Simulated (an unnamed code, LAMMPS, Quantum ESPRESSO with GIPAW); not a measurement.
# Melt-quench, DFT and GIPAW on a model silicate glass, part 3 of 3

LAMMPS, the unnamed code and Quantum ESPRESSO with GIPAW; PBE.

So far. Step 3 (Field gradients): The largest coupling is 6.8 MHz, on O23 (bridging Si-O-Si).

**6. Sites, surroundings and shifts**

A spectrum shows classes of sites and no single atoms, so each atom is labelled by its neighbours.

Shifts follow from reference lines fitted to measured solids with this functional and these files. 29Si: δ = (307.6 − σ) / 1.246, zero at TMS, fitted to 11 measured sites in Al2Si2O5(OH)4, Al2SiO5, BaSiO3, Li2Si2O5, LiAlSi2O6, Mg3Si4O10(OH)2, Na2Si2O5, SiO2 and SrLi2SiO4 and others, with a scatter of 1.4 ppm (standard error over the points kept). Those crystals were relaxed in atoms and cell by the unnamed code on the PAW set used for this model (soft_1). The σ that goes into the line is σ_iso plus the shape term of a spherical sample, 7.3 ppm here. No line is used for 43Ca: fewer than four measured compounds were at hand. The silicon line rests on four-coordinate oxides alone. Of the shifts, some of 29Si (fitted from -108.5 to -68 ppm) lie beyond the fitted range, where the error can exceed the scatter.

The shieldings hold no macroscopic shape term. Neighbours count within bond cut-offs, each next neighbour once, also across a shared edge; Qn counts bridges to any network cation, and angles are those at anions between two network cations; modifiers count anions within a fixed reach (Li 2.6, Na and Ca 3.0, Sr 3.2, Ba 3.4, K 3.45 Å to O), and bonds to H stay out of an anion's mean; (×n) marks like atoms. Qn is a tetrahedron with n bridging anions; a number in brackets is a coordination number. C_Q is for 17O and 43Ca.

```csv
atom,surroundings,further,mean bond (Å),bridge angle (°),σ_iso (ppm),span (ppm),δ_iso (ppm),C_Q (MHz),η_Q
Si1,Q3,next 3 Si,1.642,147,433.4,122.7,-106.8,-,-
Si2,Q3,next 3 Si,1.636,136,419.7,79.7,-95.8,-,-
Si3,Q3,next 3 Si,1.649,143,430.7,136.9,-104.6,-,-
Si4,Q4,next 4 Si,1.637,138,426.8,21.6,-101.5,-,-
Si5,Q3,next 3 Si,1.634,148,425.3,108.0,-100.4,-,-
Si6,Q4,next 4 Si,1.634,149,438.4,37.6,-110.8,-,-
Si7,Q4,next 4 Si,1.634,141,429.7,19.6,-103.9,-,-
Si8,Q4,next 4 Si,1.644,141,424.3,77.4,-99.5,-,-
Si9,Q4,next 4 Si,1.636,135,422.0,37.8,-97.7,-,-
Ca10,Ca[6],-,2.491,-,1089,80,-,2.40,0.48
Ca11,Ca[6],-,2.555,-,1108,63,-,-2.45,0.92
O12,bridging Si-O-Si,-,1.626,151,210.2,77.4,-,-6.70,0.09
O13,bridging Si-O-Si,-,1.647,128,196.0,64.7,-,-5.86,0.42
O14,bridging Si-O-Si,-,1.634,143,208.7,77.9,-,-6.24,0.15
O15,bridging Si-O-Si,-,1.637,139,202.3,76.0,-,-6.11,0.19
O16,bridging Si-O-Si,-,1.643,131,195.8,68.7,-,-5.34,0.53
O17,bridging Si-O-Si,-,1.645,156,193.9,104.8,-,-6.39,0.40
O18,bridging Si-O-Si,near 1 Ca,1.630,174,197.5,75.5,-,-6.42,0.14
O19,bridging Si-O-Si,near 1 Ca,1.650,123,196.5,62.2,-,-5.11,0.72
O20,bridging Si-O-Si,-,1.629,141,197.3,78.1,-,-5.77,0.15
O21,bridging Si-O-Si,near 1 Ca,1.666,145,187.5,86.8,-,-6.13,0.51
O22,non-bridging Si-O,near 1 Ca,1.572,-,123.9,216.2,-,-3.44,0.04
O23,bridging Si-O-Si,-,1.654,145,200.9,74.1,-,-6.83,0.30
O24,bridging Si-O-Si,-,1.630,152,212.5,87.4,-,-6.61,0.08
O25,non-bridging Si-O,near 1 Ca,1.567,-,110.6,225.3,-,-3.11,0.10
O26,non-bridging Si-O,near 2 Ca,1.600,-,114.3,129.4,-,-3.39,0.39
O27,bridging Si-O-Si,-,1.641,139,193.9,71.7,-,-6.10,0.20
O28,bridging Si-O-Si,-,1.642,139,190.3,66.2,-,-5.82,0.27
O29,non-bridging Si-O,near 2 Ca,1.599,-,102.3,87.4,-,-3.52,0.44
O30,bridging Si-O-Si,near 1 Ca,1.674,132,190.6,64.8,-,-5.38,0.50
O31,bridging Si-O-Si,near 2 Ca,1.677,131,182.2,44.3,-,-5.65,0.36
```

Gathered by surroundings (P_Q = |C_Q| (1 + η²/3)^½):

```csv
nucleus,surroundings,atoms,scale,mean (ppm),range (ppm),mean P_Q (MHz)
29Si,Q3,4,δ_iso,-101.9,-106.8 to -95.8,-
29Si,Q4,5,δ_iso,-102.7,-110.8 to -97.7,-
17O,non-bridging Si-O,4,σ_iso,112.8,102.3 to 123.9,3.42
17O,bridging Si-O-Si,16,σ_iso,197.3,182.2 to 212.5,6.15
43Ca,Ca[6],2,σ_iso,1098,1089 to 1108,2.64
```

Simulated spectrum: 29Si MAS at 15 kHz, 18.8 T (159.2 MHz), lines broadened by 2 ppm; rigid lattice, with dipolar and J couplings left out.

δ (ppm), intensity and a bar:
```
     14.4       0.00 
      7.4       0.00 
      0.8       0.00 
     -5.7       0.01 
    -12.2       0.01 
    -18.7       0.00 
    -25.8       0.00 
    -32.3       0.00 
    -38.8       0.00 
    -45.4       0.00 
    -51.9       0.00 
    -58.4       0.00 
    -65.4       0.00 
    -72.0       0.00 
    -78.5       0.00 
    -85.0       0.00 
    -91.5       0.01 
    -98.1       0.63 ###################
   -100.1       1.00 ##############################
   -104.1       0.88 ##########################
   -105.1       0.68 ####################
   -110.6       0.47 ##############
   -111.6       0.31 #########
   -118.1       0.00 
   -124.7       0.00 
   -131.2       0.00 
   -137.7       0.00 
   -144.8       0.00 
   -151.3       0.00 
   -157.8       0.00 
   -164.3       0.00 
   -170.9       0.00 
   -177.4       0.00 
   -184.4       0.00 
   -190.9       0.00 
   -197.5       0.00 
   -204.0       0.00 
   -210.5       0.00 
   -217.0       0.00
```

Well-separated maxima, weaker and overlapping ones left out (ppm: height): -100.1: 1.00, -104.1: 0.88, -110.6: 0.47. Spinning sidebands lie 94 ppm apart.

**7. What the settings change**

One setting is changed on the same model to see how far the values hang on it.

Mean and r.m.s. change of σ_iso (ppm) by element against the run above.

| run | Si mean | Si r.m.s. | O mean | O r.m.s. | Ca mean | Ca r.m.s. |
| --- | --- | --- | --- | --- | --- | --- |
| GIPAW's own projectors | +0.4 | 0.4 | -2.4 | 2.4 | +5.9 | 5.9 |

**8. Beside measured glasses**

The compositions differ from the model's, so these are comparisons of like units and no test of the model as a whole.

```csv
nucleus,unit,quantity,"model, mean",atoms,measured,in,source
29Si,Q3,δ_iso,-101.9 ppm,4,-90 ppm,CaO–SiO2−(P2O5) glasses,"“Local structures of mesoporous bioactive glasses and their surface alterations in vitro: inferences from solid-state nuclear magnetic resonance” (2012; pmc:3270387), quoting earlier work"
29Si,Q4,δ_iso,-102.7 ppm,5,-102.9 ppm,70 SiO2–8 MgO–10 CaO–12 Na2O,“Vibrational disorder and densification-induced homogenization of local elasticity in silicate glasses” (2021; pmc:8712522)
```

**9. Outcome**

```
non-bridging anions per network cation : 0.44
29Si in Q3                             : 4 atoms, mean δ_iso -101.9 ppm
29Si in Q4                             : 5 atoms, mean δ_iso -102.7 ppm
17O, non-bridging Si-O                 : 4 atoms, mean σ_iso 112.8 ppm, mean P_Q 3.42 MHz
17O, bridging Si-O-Si                  : 16 atoms, mean σ_iso 197.3 ppm, mean P_Q 6.15 MHz
43Ca, Ca with 6 neighbours             : 2 atoms, mean σ_iso 1098 ppm, mean P_Q 2.64 MHz
```

What this shows: The 31 atoms fall into 5 classes of surroundings; 29Si covers δ_iso -110.8 to -95.8 ppm over Q3 and Q4. The mean 29Si shift doesn't fall clearly at every step from Q3 to Q4 here (-0.8 ppm per bridge), as the usual order would have it; the classes hold few atoms. Non-bridging oxygens have smaller couplings than bridging ones (mean P_Q 3.4 against 6.2 MHz), as their bonds to the modifiers are more ionic. Over the 5 sites of class Q4, δ_iso falls with the mean bridging angle, by 0.94 ppm for each degree (correlation -0.93; few points, so a rough guide). Over the 16 sites of class bridging Si-O-Si, σ_iso falls with the mean bond length, by 3.9 ppm for each 0.01 Å (correlation -0.75). The cell grew by 0.9 % in volume. With GIPAW's own projectors the shieldings of Ca move most, by 5.9 ppm r.m.s. Of the shifts compared, 29Si in Q3 lies farthest from the measured value, by 11.9 ppm, and 29Si in Q4 nearest, by 0.2 ppm. A cell this small, quenched at 20 K/ps, samples local units but gives no reliable shares of them. Strain and the lack of motion tend to raise the couplings of tetrahedral and modifier sites above measured ones. In tests on four oxide crystals this set-up gave field gradients 4 to 9 % above those of a second PAW code at oxygen, and 6 % below at Al in corundum. Semilocal functionals place the empty d states of Ca too low, which deshields neighbouring O and F too much. The k mesh (2×2×2, shifted) is coarse and was not converged for this cell.

[Banner, clock, file and message-heading lines were taken out of the pw.x and gipaw.x logs.]

[Logs are printed without paths, hosts, clocks, repeated set-up lines and the standing remarks that a program may print on its own settings, such as how far it seeks lower states.]

[Hosts, paths, dates, database ids (printed as entryN), source tags and the programs' standing remarks are cut or masked in the printed files.]

[Where a shifted k mesh is named, it is that of the shielding runs; field gradients and relaxations by the unnamed code can have run on the unshifted mesh.]

[This study's Quantum ESPRESSO runs used a patched development version (8.0dev).]
